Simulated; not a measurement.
# Static dielectric constant and longitudinal mode frequencies of R3m YAgS₂ normal to the c axis

I have a linear-response phonon run on YAgS₂ in the polar space group R3m. Before using its dielectric output I want to rebuild it from the transverse modes. The static constant normal to c sets the capacitance and the screening of charged defects. The longitudinal frequencies fix the edges of the far-infrared reflection bands. I also want to know whether the usual shortcut, one longitudinal partner for each transverse mode, can be trusted here.

The starting structure came from the Materials Project, a database of computed crystals, and it need not be the stable polymorph.

## From one oscillator to ε(ω)

For a field $E$ normal to c, each polar mode coordinate obeys

$$\ddot Q_j=-\omega_j^2Q_j+p_jE,\qquad p_j=\sum Z^*e/\sqrt M .$$

This is harmonic and undamped, which is enough for locating poles and zeros. I hold the cell fixed, so strain does not respond. The electrons enter only through a constant $\varepsilon_\infty$, because the gap lies far above the phonon energies.

Each mode adds $p_jQ_j/\Omega$ to the polarisation, where $\Omega$ without an index is the cell volume. Solving at frequency $\omega$ gives

$$\varepsilon(\omega)=\varepsilon_\infty+\sum_j\frac{\Omega_j^2}{\omega_j^2-\omega^2},\qquad \Omega_j^2=\frac{S_j\,e^2}{\varepsilon_0\,\Omega\,u},$$

with $S_j$ the squared mode charge in units of $e^2/u$.

A longitudinal mode has $D=0$ with $E\neq0$, so it is a zero of $\varepsilon(\omega)$. The field is then $E=-\sum_j p_jQ_j/(\varepsilon_0\varepsilon_\infty\Omega)$. Putting this back, with the signs of the $Q_j$ chosen so that every $p_j>0$, the squared longitudinal frequencies are the eigenvalues of

$$L_{ij}=\omega_i^2\delta_{ij}+\frac{\Omega_i\Omega_j}{\varepsilon_\infty}.$$

The shortcut keeps only the diagonal, $\omega_L^2=\omega_j^2+\Omega_j^2/\varepsilon_\infty$. That is first-order perturbation theory in the macroscopic field, and it ignores that all modes share this field.

| quantity | symbol | value | unit | origin |
| --- | --- | --- | --- | --- |
| volume of the primitive cell | $\Omega$ | 90.869 | Å³ | computed [1] |
| electronic dielectric constant along this axis | $\varepsilon_\infty$ | 7.324 | – | computed [1] |
| transverse frequency of polar mode 1 | $\omega_1$ | 30.51 | cm⁻¹ | computed [1] |
| oscillator strength of mode 1, the squared mode charge (Σ Z* e/√M)² | $S_1$ | 0.00821 | e²/u | computed [1] |
| transverse frequency of polar mode 2 | $\omega_2$ | 175.3 | cm⁻¹ | computed [1] |
| oscillator strength of mode 2, the squared mode charge (Σ Z* e/√M)² | $S_2$ | 0.4733 | e²/u | computed [1] |
| transverse frequency of polar mode 3 | $\omega_3$ | 226.1 | cm⁻¹ | computed [1] |
| oscillator strength of mode 3, the squared mode charge (Σ Z* e/√M)² | $S_3$ | 0.1839 | e²/u | computed [1] |

[1] Computed: unnamed code, DFT PBEsol, scalar-relativistic, plane waves, PAW.

Constants: $e$ = 1.6022×10⁻¹⁹ C; $u$ = 1.6605×10⁻²⁷ kg; $e^2/4\pi\varepsilon_0$ = 14.4 eV Å; $c$ = 2.9979×10⁸ m/s.

The runs behind the computed values (settings):

| task | program | k mesh | cutoff | occupations | volume an atom (Å³) | gap on the mesh (eV) |
| --- | --- | --- | --- | --- | --- | --- |
| phonons by linear response | unnamed code | 9×9×9 | 420 eV | fixed | 22.717 | 1.49 |

## The static constant

The factor from strength over volume to squared wavenumber is

$$K=\frac{4\pi\,(14.400\ \text{eV Å})(1.6022\times10^{-19}\ \text{J/eV})}{(1.6605\times10^{-27}\ \text{kg})(10^{-20}\ \text{m}^2/\text{Å}^2)\,(2\pi\times2.9979\times10^{8}\ \text{m/s}\times100\ \text{cm/m})^2}$$

$$K=4.9210\times10^{7}\ \text{cm}^{-2}\,\text{Å}^3\,u/e^2 .$$

With $\Omega_j^2=KS_j/\Omega$:

$$\Omega_1^2=\frac{4.9210\times10^{7}\times0.00821}{90.869}=4446\ \text{cm}^{-2}$$

$$\Omega_2^2=\frac{4.9210\times10^{7}\times0.4733}{90.869}=2.563\times10^{5}\ \text{cm}^{-2}$$

$$\Omega_3^2=\frac{4.9210\times10^{7}\times0.1839}{90.869}=99590\ \text{cm}^{-2}$$

At zero frequency,

$$\varepsilon(0)=7.324+\frac{4446}{30.51^2}+\frac{2.563\times10^{5}}{175.3^2}+\frac{99590}{226.1^2}$$

$$\varepsilon(0)=7.324+4.776+8.340+1.948=22.39 .$$

Mode 1 has by far the smallest strength, yet it contributes more than mode 3, because its frequency is so low.

## Each mode by itself

For the strongest mode and for the highest one, the shortcut gives

$$\omega_{L2}^{\rm alone}=\sqrt{175.3^2+\frac{2.563\times10^{5}}{7.324}}=256.4\ \text{cm}^{-1}$$

$$\omega_{L3}^{\rm alone}=\sqrt{226.1^2+\frac{99590}{7.324}}=254.4\ \text{cm}^{-1}$$

The first value cannot be right as the partner of mode 2. Between two poles $\varepsilon$ climbs from $-\infty$ to $+\infty$, so the zero above mode 2 must lie below 226.1 cm⁻¹.

## All modes together

I evaluated $\varepsilon(\omega)$ on either side of each sign change.

ε(ω) a little below and above each zero (arithmetic):

| zero | ω below (cm⁻¹) | ε | ω above (cm⁻¹) | ε |
| --- | --- | --- | --- | --- |
| 1 | 33.180 | −8.1796 | 35.470 | 4.4322 |
| 2 | 206.41 | −2.6716 | 210.41 | 2.8366 |
| 3 | 293.58 | −0.18948 | 297.58 | 0.18031 |

I then halved each bracket repeatedly, keeping the half with the sign change, until the fourth figure stood still. The zeros are $\omega_{L1}=34.32$, $\omega_{L2}=208.4$ and $\omega_{L3}=295.6$ cm⁻¹.

Writing $\varepsilon(\omega)$ as a ratio of products over its zeros and poles, and setting $\omega=0$, gives the generalised Lyddane-Sachs-Teller relation, which checks the roots:

$$\varepsilon_\infty\prod_j\left(\frac{\omega_{Lj}}{\omega_j}\right)^2=7.324\left(\frac{34.32}{30.51}\times\frac{208.4}{175.3}\times\frac{295.6}{226.1}\right)^2=22.39 .$$

## Why the shortcut fails

The two lone values are only 2.0 cm⁻¹ apart, so $L_{22}$ and $L_{33}$ differ by roughly $10^3$ cm⁻². The coupling $\Omega_2\Omega_3/\varepsilon_\infty$ is roughly $2\times10^4$ cm⁻². The longitudinal modes are therefore nearly equal mixtures of transverse modes 2 and 3, and assigning either to one parent is only a convention. In the upper mixture the two polarisations add, and it takes nearly all the strength:

$$\omega_{L3}^2\approx\frac{\omega_2^2+\omega_3^2}{2}+\frac{(\Omega_2+\Omega_3)^2}{2\varepsilon_\infty}.$$

In the lower mixture they oppose each other, and the frequency drops.

Mode 1 fails differently. Modes 2 and 3 follow its slow field almost statically, so the screening is $22.39-4.776\approx18$ instead of 7.324. The shortcut makes the shift of its squared frequency about 2.5 times too large.

| quantity | this estimate | held against | unit | estimate less reference |
| --- | --- | --- | --- | --- |
| strongest mode taken alone, against the diagonalisation of the dynamical matrix with the macroscopic field (longitudinal mode next above it) | 256.4 | 208.4 (a) | cm⁻¹ | +48.0 (+23 %) |
| highest mode taken alone, against the diagonalisation of the dynamical matrix with the macroscopic field (highest of these longitudinal modes) | 254.4 | 295.6 (a) | cm⁻¹ | −41.2 (−13.9 %) |
| highest zero of ε(ω), against the diagonalisation of the dynamical matrix with the macroscopic field | 295.6 | 295.6 (a) | cm⁻¹ | 0 (+0.0 %) |
| static dielectric constant, against the relaxed-ion tensor of the same run | 22.39 | 22.38 (a) | – | +0.010 (+0.0 %) |

(a) Full calculation, as in [1].

Taken alone, the strongest mode comes out 23 % too high and the highest mode 13.9 % too low. The error also changes the predicted spectrum. Apart from a narrow band just above mode 1, the full $\varepsilon(\omega)$ is negative, and the crystal strongly reflecting, from 175.3 to 208.4 and from 226.1 to 295.6 cm⁻¹, with a window between. The lone-mode bands overlap and close that window.

The agreement of the highest zero and of $\varepsilon(0)$ with the run confirms my units and bookkeeping only, since the program solves the same equations with the same inputs. It does not test PBEsol against a real crystal.

## What limits the accuracy

For $\varepsilon(0)$ the weak point is $\omega_1$, whose term scales as $\omega_1^{-2}$. An error of 5 cm⁻¹ is plausible for so soft a mode. If the true frequency were lower by that much, $\varepsilon(0)$ would rise by about 2; if higher, it would fall by a little over 1. A 10 % error in $\varepsilon_\infty$ moves $\varepsilon(0)$ by only about 0.7. A constant measured at low frequency would also include a positive piezoelectric contribution, which R3m allows and the clamped cell leaves out.

For the highest longitudinal frequency the limit is $\varepsilon_\infty$, which semilocal functionals tend to overestimate. The term containing it is about half of $\omega_{L3}^2$, so $\omega_{L3}$ varies roughly as $\varepsilon_\infty^{-1/4}$: an $\varepsilon_\infty$ 10 % too large puts it 2 to 3 % too low.

Wall times in the study that this comes from, which may hold more runs than are used here (PBEsol, YAgS2, 4 atoms, k-mesh 9×9×9, cutoff 420 eV), all on 2 threads of AMD EPYC 9R45 (Zen 5), shared host:

| run | runs | wall time |
| --- | --- | --- |
| cell relaxation | 2 | 5.6 to 21 s each |
| DFPT phonons | 1 | 3 min |
